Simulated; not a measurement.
# CaSi2 with P on a Si site: unfolded bands, part 3 of 3

Wanted: the spectral function A(k,E) of CaSi2 with P on a Si site along the parent's path.

DFT, PBEsol, plane-wave PAW, default files, scalar-relativistic.

So far. Step 2 (The host crystal): The run ends at a pressure of -1.49 GPa, with forces up to 0.073 eV/Å. Step 4 (Unfolding onto the small cell): The largest force component on a free atom is 0.026 eV/Å, so the atoms are at rest for these settings too. At the Fermi level the DOS is 9.05 states/eV a cell.

## Step 5: Other settings: scf.mixing.algorithm = "msr1" and scf.mixing.beta = 0.7

This step: DFT, PBEsol, plane-wave PAW, default files, scalar-relativistic; changed: scf.mixing.algorithm = "msr1", scf.mixing.beta = 0.7.

Some settings are changed to see whether the read-outs move.

The input, input.yaml:

```yaml
crystal:
  lattice:
    - [0.0, 6.648063876, 0.0]
    - [-7.6765229368, 2.216021292, -5.2785132902]
    - [-7.6765229368, -2.216021292, 5.2785132902]
  atoms:
    - { symbol: Ca, position: [-0.0008797701, 0.7488787128, 0.7494474033] }
    - { symbol: Ca, position: [0.4992499143, 0.8744907669, 0.8752848027] }
    - { symbol: Ca, position: [0.0009804609, 0.5011481562, 0.4988518438] }
    - { symbol: Ca, position: [0.5000267536, 0.6254699206, 0.6236972276] }
    - { symbol: Ca, position: [-0.0008797701, 0.2505525967, 0.2511212872] }
    - { symbol: Ca, position: [0.5000267536, 0.3763027724, 0.3745300794] }
    - { symbol: Ca, position: [0.0017563748, -0.0007849498, 0.0007849498] }
    - { symbol: Ca, position: [0.4992499143, 0.1247151973, 0.1255092331] }
    - { symbol: Si, position: [0.1964052426, 0.4518313087, 0.0458871073] }
    - { symbol: Si, position: [0.6969807021, 0.5787898065, 0.1710363529] }
    - { symbol: P, position: [0.19622404, 0.2068780439, 0.7931219561] }
    - { symbol: Si, position: [0.701245037, 0.3250188267, 0.9232047741] }
    - { symbol: Si, position: [0.1964052426, 0.9541128927, 0.5481686913] }
    - { symbol: Si, position: [0.701245037, 0.0767952259, 0.6749811733] }
    - { symbol: Si, position: [0.1961112809, 0.704854688, 0.295145312] }
    - { symbol: Si, position: [0.6969807021, 0.8289636471, 0.4212101935] }
    - { symbol: Si, position: [0.7996039305, 0.5459842658, 0.9528853202] }
    - { symbol: Si, position: [0.3021957205, 0.6712467256, 0.0768968074] }
    - { symbol: Si, position: [0.8059963547, 0.295755261, 0.704244739] }
    - { symbol: Si, position: [0.3043807766, 0.419092256, 0.8274767906] }
    - { symbol: Si, position: [0.7996039305, 0.0471146798, 0.4540157342] }
    - { symbol: Si, position: [0.3043807766, 0.1725232094, 0.580907744] }
    - { symbol: Si, position: [0.8005148747, 0.7971627973, 0.2028372027] }
    - { symbol: Si, position: [0.3021957205, 0.9231031926, 0.3287532744] }
kpoints:
  mp_grid: { grid: [6, 4, 4] }
scf:
  occupations: { method: fermi_dirac, width: 0.05 }
  n_extra_bands: 27
  mixing: { algorithm: msr1, beta: 0.7 }
hamiltonian:
  xc: pbesol
  pseudopotentials: { kind: paw }
output:
  forces: true
  stress: true
  eigenstates:
    kpoints:
      - [0.0, 0.0, 0.0]
      - [0.0, -0.25, 0.25]
      - [0.0, -0.5, 0.5]
      - [0.0, 0.196041, 0.196041]
      - [0.0, -0.107918, -0.107918]
      - [0.0, -0.411877, -0.411877]
      # [... 12 more points ...]
      - [-0.2720315, 0.4240105, 0.2720315]
      - [-0.5, 0.5, -0.5]
    e_range: [-9.0, 4.0]
    unfold: { supercell_matrix: [[1, 1, -2], [-2, 2, -1], [-2, 2, 1]] }
```

Started as:

```bash
$ dft run input.yaml --threads 4 --pin off --max-ram 12288MiB --backend cpu --events-out ev --progress --plain --runs-dir out
```

Numbers of over 12 decimals in the logs are rounded to 6 here.

The log of the run:

```text
[...]
Crystal: 24 atoms, lattice volume = 538.767 Å³
Basis set: ecut = 420 eV, 10503 PW (Γ), exchange–correlation on 90×144×144 points (8 copies of the dense FFT grid, shifted against one another)
Bands: 100, of which v1, the nominal top of the filled ones, is band 73 counted from 1 (72 counted from 0)
Symmetry: 2 space group operations
[...]
k-points: 34 of 96 (time reversal used)
[...]
SCF iter   1: F=—  HF=-24422.584574 eV  |F-HF|=—  |Δ(HF+E_count)|=         —  Δρ=2.77e-3  dr2=6.52e-2  ethr=1.77e-3  ⟨swp⟩=10.9  Hψ=19622  notcnv=0  defer=226
[...]
SCF iter   7: F=-24422.571934 eV  HF=-24422.571934 eV  |F-HF|=1.65e-8  |Δ(HF+E_count)|=   4.23e-8  Δρ=1.47e-6  dr2=2.88e-8  ethr=6.90e-11  ⟨swp⟩=19.1  Hψ=22190  notcnv=0
SCF 1 converged in 7 iterations: F = -24422.571934 eV  dr2 = 2.88e-8
[...]
SCF converged after 7 iterations
Free energy (F): -24422.571934 eV
[...]
Internal energy: -24422.497913 eV  (E = F + TS)
E sigma→0 (E₀):  -24422.534924 eV
Entropy (-TS):   -0.074021 eV (-3.084 meV/atom)
Fermi energy:    7.361498 eV
[...]
--- Forces (eV/Å), atoms counted from 1 ---
  atom   1  Ca     0.00245034    -0.02332247     0.00067180
  atom   2  Ca     0.00479129     0.01918828    -0.00040246
  atom   3  Ca     0.00000000    -0.02587650    -0.00965556
  atom   4  Ca    -0.00137139     0.02155604     0.00644346
  atom   5  Ca    -0.00245034    -0.02332247     0.00067180
  atom   6  Ca     0.00137139     0.02155604     0.00644346
  atom   7  Ca     0.00000000    -0.01247809    -0.00223736
  atom   8  Ca    -0.00479129     0.01918828    -0.00040246
  atom   9  Si    -0.00162318    -0.00672822    -0.01650633
  atom  10  Si     0.00146858     0.00540879    -0.00640603
  atom  11  P      0.00000000     0.00621541    -0.00506782
  atom  12  Si    -0.00339710     0.00736044    -0.01145237
  atom  13  Si     0.00162318    -0.00672822    -0.01650633
  atom  14  Si     0.00339710     0.00736044    -0.01145237
  atom  15  Si     0.00000000    -0.00674943    -0.01331544
  atom  16  Si    -0.00146858     0.00540879    -0.00640603
  atom  17  Si    -0.00379770    -0.00715858     0.00536158
  atom  18  Si    -0.00413616     0.00838880     0.01492356
  atom  19  Si     0.00000000     0.00386404     0.00486006
  atom  20  Si     0.01208373    -0.00371388     0.01702441
  atom  21  Si     0.00379770    -0.00715858     0.00536158
  atom  22  Si    -0.01208373    -0.00371388     0.01702441
  atom  23  Si     0.00000000    -0.00694011     0.00612328
  atom  24  Si     0.00413616     0.00838880     0.01492356
  max |Σ_I F_I| component: 2.24e-5 eV/Å
--- Stress (GPa, compression-positive) ---
       -2.620744      -0.000000      -0.000000
       -0.000000      -2.582077      -0.012379
       -0.000000      -0.012379      -1.865646
  P = ⅓ Tr σ = -2.3562 GPa (-23.562 kbar)
--- Band table (eV; the first three rows and the last of 34) ---
  k-point 0: bands = [... 69 lower, 6.2050, 7.1103, 7.2224, 7.2267, 7.3605, 7.3899, 7.6622, 7.6895, ... 23 higher]
  k-point 1: bands = [... 69 lower, 6.1993, 6.6725, 7.1370, 7.4568, 7.5055, 7.5483, 7.5746, 8.0189, ... 23 higher]
  k-point 2: bands = [... 69 lower, 6.2645, 6.3483, 6.3575, 7.5441, 7.5668, 7.7774, 7.7819, 8.4726, ... 23 higher]
  k-point 33: bands = [... 69 lower, 6.1287, 6.5758, 6.6731, 7.1555, 7.2679, 8.0910, 8.2042, 8.2542, ... 23 higher]
```

Elapsed: 66 s, on 4 threads of Intel Xeon Platinum 8488C (Sapphire Rapids), shared host; peak memory 2.3 GiB; 4.4 min of CPU time.

A(k,E), total over k along the path and E. Zero: Fermi level.

Ten even steps from '0' (0.01 eV⁻¹) to '9' (5.30 eV⁻¹), each cell a mean:
```
903201113024392100002
122134222000415002202
145440000002211210000
124122000002010310050
001300110221000000000
002100112220000022201
001020000100000000001
475100000000040000000
110202010022211220000
000100223313303012223
200220222420223122202
000000110121000400021
000003000001000000012
000022002000000010010
100000220000212012200
010010000002000100000
011210000000000100000
001002000020000000000
000000000000000020000
000000212200000001112
000000220000000003300
000000111000000000020
```
Columns: k along the path (Å⁻¹) from 0 to 4.83 (not evenly spaced); rows upwards: E (eV) from -8.7 to 3.02.

Peaks of A(k,E) at the labelled points: for each region the eleven nearest the zero at most, each over 6 % of that point's highest, less those above the energy where the solved bands run out; weight and spread sum the levels within three half widths or 0.3 eV, so near peaks share levels. Peaks of the spectral function, the first 40 of 74 rows:

```tsv
point	weight on	E (eV)	A (1/eV)	weight near the peak	rms spread of levels (eV)
Γ	total	-4.52	2.869	0.907	0.021
Γ	total	-2.54	2.798	0.98	0.067
Γ	total	-1.16	5.966	1.866	0.004
Γ	total	1.28	1.028	0.829	0.144
Γ	total	1.56	2.023	0.816	0.142
Γ	total	2	0.759	0.163	0.077
Γ	total	2.86	8.159	3.692	0.094
T	total	-6.1	2.975	0.934	0
T	total	-0.86	6.049	1.891	0.006
T	total	0.24	2.856	0.921	0.079
T	total	1.2	3.668	1.678	0.151
T	total	1.52	5.69	1.869	0.053
T	total	2.14	1.928	0.769	0.12
H_2	total	-7.6	2.797	1.021	0.077
H_2	total	-4.72	2.805	0.886	0.021
H_2	total	-4.22	0.307	0.05	0
H_2	total	-3.82	0.28	0.067	0.11
H_2	total	-3.34	0.501	0.163	0.096
H_2	total	-2.78	2.137	0.845	0.111
H_2	total	-2.56	1.107	0.871	0.133
H_2	total	-1.88	2.653	0.867	0.04
H_2	total	0.34	3.142	0.981	0.009
H_2	total	2.42	2.972	0.981	0.046
H_0	total	-8.28	2.677	0.804	0
H_0	total	-7.86	2.019	0.573	0
H_0	total	-7.38	1.371	0.436	0.066
H_0	total	-4.7	2.765	0.887	0.042
H_0	total	-3.7	0.346	0.119	0.093
H_0	total	-2.76	1.976	0.9	0.131
H_0	total	-2.12	1.212	0.399	0.12
H_0	total	-1.8	2.072	0.664	0.036
H_0	total	0.34	3.124	0.981	0.008
H_0	total	2.42	2.848	0.99	0.061
L	total	-7.54	1.776	0.93	0.093
L	total	-7.38	1.889	0.93	0.093
L	total	-3.16	0.652	0.144	0.019
L	total	-2.54	4.117	1.693	0.094
L	total	-2.02	2.306	0.976	0.08
L	total	-1.9	2.094	0.976	0.08
L	total	-1.46	0.434	0.076	0.027
```

Levels are drawn here with a half width of 0.1 eV, so heights of A(k,E) don't compare between steps with other widths.

The free energy moves by 0.0 meV an atom against the base run.

## Step 6: What came out

| Item | Value |
| --- | --- |
| least gap of the main run, on its meshes and path | under 0.05 eV or none |
| weight of the stored levels near the edges (6 eV each way at most) held by levels of under half a state | 40 %, in 21.3 levels a point |
| strongest listed peak within 13 eV of the zero, at 1486.7 eV | 9.2 eV binding, mostly Si 3s |
| strongest listed peak within 13 eV of the zero, at 21.2 eV | 1.6 eV binding, mostly Ca 3d* |

In words: In CaSi2 with P on a Si site, 30 % of the unfolded weight of the stored levels near the edges (6 eV each way at most) lies in levels of weight 0.8 or more, which follow one band of the small cell, and 40 % in levels under 0.5 (counting the strongest levels, 40 or so a point); close or degenerate levels can share a band's weight without a visible splitting, and the cell has no clear gap on its mesh. At 21.2 eV the valence spectrum has its highest listed peaks within 10.8 eV at 0.1 eV (Ca 3d*) and 1.6 eV (Ca 3d*). At 1486.7 eV the valence spectrum has its highest listed peaks within 13 eV at 1.6 eV (Si 3p), 3.1 eV (mixed, Si 3p leading), 5.8 eV (Si 3s), 7.2 eV (Si 3s) and 9.2 eV (Si 3s), and the deeper Ca 3p line at 22.0 eV is higher still (without the spin–orbit splitting that a measurement shows). The shell named is the one with most of the intensity, cross sections included, not always the one with most states there. In the main run, from 1486.7 eV towards hard X-rays the Si 3s share grows by 21 points, as its cross section falls more slowly with photon energy than those of the shells it gains on. The structure comes from a computed Materials Project entry, not from a measurement. Point labels of the unfolded spectra are those of the small cell's ideal zone; band tables of other cells use their own zones, and a strained cell shifts the points a little. One cell of 24 atoms and one direction of each star were sampled; over many such cells the split levels would merge into broadened bands.

[Logs are printed without paths, hosts, clocks, repeated set-up lines and the standing remarks that a program may print on its own settings, such as how far it seeks lower states.]

[Hosts, paths, dates, database ids (printed as entryN), source tags and the programs' standing remarks are cut or masked in the printed files.]

[Maps of the electrostatic potential energy from the program leave out the sawtooth potential of an applied field or a dipole correction, so their vacuum need not be flat; work functions include it.]
